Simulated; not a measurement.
# Cost against accuracy in the optics of MgO (Periclase), part 2 of 2

Settings are changed, step by step, from a base run on MgO (Periclase). The cell comes from an older database entry, whose edges can differ from later determinations, mostly by under a per cent.

DFT, PBE, plane-wave PAW, default files, scalar-relativistic, independent-particle optical response without local fields.

So far, electronic dielectric constant ε∞, mean over x, y and z (by symmetry where fewer were run): step 2 (spectrum) 3.26.

The database entry behind the starting cell differs from later determinations by our own check (about 0.1 % long), so it need not match the best structure at ambient conditions.

In doubt: masses and optical values from hybrid runs of this build are listed as unsure, which bears on optical spectra.

### Step 6. Functional LDA

The cell stays as it is, so only the potential changes with the functional.

This step: DFT, LDA, plane-wave PAW, default files, scalar-relativistic, independent-particle optical response without local fields.

input.yaml reads:

```yaml
crystal:
  lattice:
    - [0.0, 2.1085, 2.1085]
    - [2.1085, 0.0, 2.1085]
    - [2.1085, 2.1085, 0.0]
  atoms:
    - { symbol: Mg, position: [0.0, 0.0, 0.0] }
    - { symbol: O, position: [0.5, 0.5, 0.5] }
kpoints:
  mp_grid: { grid: [9, 9, 9] }
scf:
  occupations: { method: fixed }
hamiltonian:
  xc: lda
  pseudopotentials: { kind: paw }
output:
  optics:
    e_range: [0, 20]
    de: 0.05
    sigma: 0.1
    nscf_kmesh: { grid: [12, 12, 12] }
    bands: { spectra_wanted_up_to: 20 }
```

Launch:

```
$ dft run input.yaml --threads 4 --pin off --max-ram 8192MiB --backend cpu --events-out ev --progress --plain --runs-dir out
```

Numbers of over 12 decimals in the logs are rounded to 6 here.

Log:

```text
[...]
Crystal: 2 atoms, lattice volume = 18.748 Å³
Basis set: ecut = 420 eV, 339 PW (Γ)
Bands: 12, of which v1, the nominal top of the filled ones, is band 8 counted from 1 (7 counted from 0)
[...]
k-points: 35 of 729
[...]
SCF 1 converged in 8 iterations: F = -2460.049505 eV  dr2 = 9.67e-14
[...]
SCF converged after 8 iterations
Free energy (F): -2460.049505 eV
[...]
Fermi energy:    7.717341 eV
[...]
(head of the table of spectra)
# eps_inf(xx yy zz) = 3.338458 3.338458 3.338458
# eps_inf_bands = all
# eps_inf_summed_bands(xx yy zz) = 3.274706 3.274706 3.274706
# eps_inf_completed(xx yy zz) = 3.338458 3.338458 3.338458
# k_sum = mesh_cells
# eps2_relative_error = 0.0005
# eps_inf_relative_error = 0.0039
# f_sum_n_eff(xx yy zz) = 7.401578 7.401578 7.401578 of n_electrons = 16.000000
# f_sum_n_eff_momentum_only(xx yy zz) = 5.944653 5.944653 5.944653
# n_bands = 20
# n_bands_set_by = photon_energy
# valid_up_to_ev = 32.388225
# evaluated_top_ev = 111.650000
# all_electron_strengths = true
# band_completion = completed
# lanczos_steps = 6
# wanted_up_to_ev = 20.000000
# change_inside_cells = 0.0006 (estimated)
```

Run time: 3.9 s. Hardware: 4 threads of Arm Neoverse V1, shared host; peak memory 0.57 GiB; 14 s of CPU time.

Read-outs, printed or worked out from the files:

| Quantity | Value |
| --- | --- |
| electronic dielectric constant ε∞, mean over x, y and z (by symmetry where fewer were run) | 3.338 |
| absorption onset, first axis (α over 10⁴ cm⁻¹, or the direct gap if that lies higher) | 4.623 eV |
| main peak of Im epsilon, first axis | 10.80 eV |
| least direct gap on the mesh | 4.623 eV |
| bands summed | 20 |
| spectra valid up to | 32.39 eV |
| program's estimate of the k-sum error in Im epsilon | 0.05 % |
| electrons in the f-sum | 7.402 |

The runs together. Im ε against photon energy; read off at these points:

| photon energy (eV) | base run | functional LDA |
| --- | --- | --- |
| 4.00 | 0 | 0 |
| 4.50 | 1.9e-4 | 0.00637 |
| 5.00 | 0.512 | 0.590 |
| 5.50 | 0.788 | 0.841 |
| 6.00 | 0.957 | 1.01 |
| 6.50 | 1.10 | 1.15 |
| 7.00 | 1.25 | 1.32 |
| 7.50 | 1.44 | 1.55 |
| 8.00 | 1.79 | 2.02 |
| 8.50 | 3.16 | 3.85 |
| 8.65 | 3.73 | 3.71 |
| 9.00 | 3.42 | 3.38 |
| 9.50 | 3.03 | 3.03 |
| 10.00 | 2.78 | 2.84 |
| 10.50 | 3.15 | 4.52 |
| 10.80 | 5.16 | 6.24 |
| 11.00 | 5.97 | 6.17 |
| 11.50 | 4.30 | 3.79 |
| 12.00 | 3.24 | 3.16 |
| 12.50 | 2.87 | 2.87 |
| 13.00 | 2.90 | 2.42 |
| 13.50 | 1.84 | 2.40 |
| 14.00 | 2.70 | 2.72 |
| 14.50 | 2.40 | 2.78 |
| 15.00 | 3.61 | 4.34 |
| 15.20 | 4.09 | 3.83 |
| 15.50 | 3.42 | 2.83 |
| 16.00 | 2.55 | 2.70 |
| 16.50 | 2.69 | 2.58 |
| 17.00 | 2.19 | 2.27 |
| 17.50 | 2.24 | 2.70 |
| 18.00 | 2.93 | 1.72 |
| 18.50 | 1.39 | 1.02 |
| 19.00 | 0.954 | 0.748 |
| 19.50 | 0.677 | 0.636 |
| 20.00 | 0.617 | 0.610 |

ε∞ goes from 3.26 to 3.34, the least direct gap goes from 4.71 to 4.62 eV, the onset goes from 4.71 to 4.62 eV and the main peak goes from 11.0 to 10.8 eV, at about the same cost.

### Step 7. Functional PBEsol

Another local or semilocal functional on the same cell shows how much of the result is the choice of functional.

This step: DFT, PBEsol, plane-wave PAW, default files, scalar-relativistic, independent-particle optical response without local fields.

Changes to input.yaml since step 6:

```diff
@@ -13,3 +13,3 @@
 hamiltonian:
-  xc: lda
+  xc: pbesol
   pseudopotentials: { kind: paw }
```

Log:

```text
[...]
Crystal: 2 atoms, lattice volume = 18.748 Å³
Basis set: ecut = 420 eV, 339 PW (Γ)
Bands: 12, of which v1, the nominal top of the filled ones, is band 8 counted from 1 (7 counted from 0)
[...]
k-points: 35 of 729
[...]
SCF 1 converged in 8 iterations: F = -2475.871439 eV  dr2 = 3.92e-13
[...]
SCF converged after 8 iterations
Free energy (F): -2475.871439 eV
[...]
Fermi energy:    7.970072 eV
[...]
(head of the table of spectra)
# eps_inf(xx yy zz) = 3.327033 3.327033 3.327033
# eps_inf_bands = all
# eps_inf_summed_bands(xx yy zz) = 3.263281 3.263281 3.263281
# eps_inf_completed(xx yy zz) = 3.327033 3.327033 3.327033
# k_sum = mesh_cells
# eps2_relative_error = 0.0005
# eps_inf_relative_error = 0.0039
# f_sum_n_eff(xx yy zz) = 7.368773 7.368773 7.368773 of n_electrons = 16.000000
# f_sum_n_eff_momentum_only(xx yy zz) = 5.932681 5.932681 5.932681
# n_bands = 20
# n_bands_set_by = photon_energy
# valid_up_to_ev = 32.899793
# evaluated_top_ev = 112.250000
# all_electron_strengths = true
# band_completion = completed
# lanczos_steps = 6
# wanted_up_to_ev = 20.000000
# change_inside_cells = 0.0006 (estimated)
```

Run time: 3.9 s. Hardware: 4 threads; peak memory 0.56 GiB.

Read-outs, printed or worked out from the files:

- electronic dielectric constant ε∞, mean over x, y and z (by symmetry where fewer were run): 3.327
- absorption onset, first axis (α over 10⁴ cm⁻¹, or the direct gap if that lies higher): 4.600 eV
- main peak of Im epsilon, first axis: 10.83 eV
- least direct gap on the mesh: 4.600 eV
- spectra valid up to: 32.90 eV
- electrons in the f-sum: 7.369

The Im ε has structure finer than the step of the table below, so its rows give means over 1 eV, whole bins alone (the curve runs from 0 to 20 eV). Peaks (eV: height): base run 8.7: 3.73, 11.0: 5.97, 15.2: 4.09, 18.0: 2.93; functional PBEsol 8.5: 3.84, 10.8: 6.14, 15.2: 4.10.

The runs together. Im ε against photon energy; means over each step:

| photon energy (eV) | base run | functional PBEsol |
| --- | --- | --- |
| 4 | 0 | 4.5e-4 |
| 5 | 0.438 | 0.536 |
| 6 | 0.952 | 1.00 |
| 7 | 1.25 | 1.32 |
| 8 | 1.92 | 2.29 |
| 9 | 3.39 | 3.40 |
| 10 | 2.84 | 3.03 |
| 11 | 5.09 | 5.29 |
| 12 | 3.35 | 3.23 |
| 13 | 2.57 | 2.45 |
| 14 | 2.41 | 2.49 |
| 15 | 3.39 | 3.48 |
| 16 | 2.72 | 2.75 |
| 17 | 2.37 | 2.35 |
| 18 | 2.29 | 2.18 |
| 19 | 0.939 | 0.867 |

ε∞ goes from 3.26 to 3.33, the least direct gap goes from 4.71 to 4.60 eV, the onset goes from 4.71 to 4.60 eV and the main peak goes from 11.0 to 10.8 eV, at about the same cost.

### Step 8. Runs side by side

Times are for 4 threads of Arm Neoverse V1, shared host. The runs compared:

| no. | run | electronic dielectric constant ε∞, mean over x, y and z (by symmetry where fewer were run) | least direct gap on the mesh (eV) | time | memory (GiB) |
| --- | --- | --- | --- | --- | --- |
| 1 | spectrum | 3.262 | 4.709 | 4 s | 0.56 |
| 2 | base functional on a coarse mesh, 9×9×9 (k not converged) | 3.200 | 4.709 | 1.1 s | 0.25 |
| 3 | hybrid HSE06 (k not converged) | 2.751 | 6.445 | 5.3 min | 0.79 |
| 4 | functional r2SCAN | 2.970 | 5.593 | 5.4 s | 0.61 |
| 5 | functional LDA | 3.338 | 4.623 | 3.9 s | 0.57 |
| 6 | functional PBEsol | 3.327 | 4.600 | 3.9 s | 0.56 |

### Step 9. What came out

```json
{"electronic dielectric constant ε∞, mean over x, y and z (by symmetry where fewer were run) (independent particles)": "3.26", "absorption onset, first axis (α over 10⁴ cm⁻¹, or the direct gap if that lies higher)": "4.71 eV", "main peak of Im epsilon, first axis": "11.0 eV"}
```

What this shows: ε∞ moves most in “hybrid HSE06, against base functional on a coarse mesh, 9×9×9” (-14 %), “functional r2SCAN” (-9 %) and “functional LDA” (+2 %). Absorption passes 10⁴ cm⁻¹ from the direct gap on, 4.71 eV, in the ultraviolet, so the visible is passed. Across the runs of step 8 the electronic dielectric constant ε∞, mean over x, y and z (by symmetry where fewer were run) runs from 2.75 (hybrid HSE06 (k not converged)) to 3.34 (functional LDA), while the wall time spans a factor of 304. Excitons and phonon-assisted transitions are missing, and so are local fields; PBE gaps are as a rule too small, which pulls the onset down and ε∞ up. In the base run ε includes the program's bounded estimate of what the bands above those summed add.

[Logs are printed without paths, hosts, clocks, repeated set-up lines and the standing remarks that a program may print on its own settings, such as how far it seeks lower states.]

[Hosts, paths, dates, database ids (printed as entryN), source tags and the programs' standing remarks are cut or masked in the printed files.]
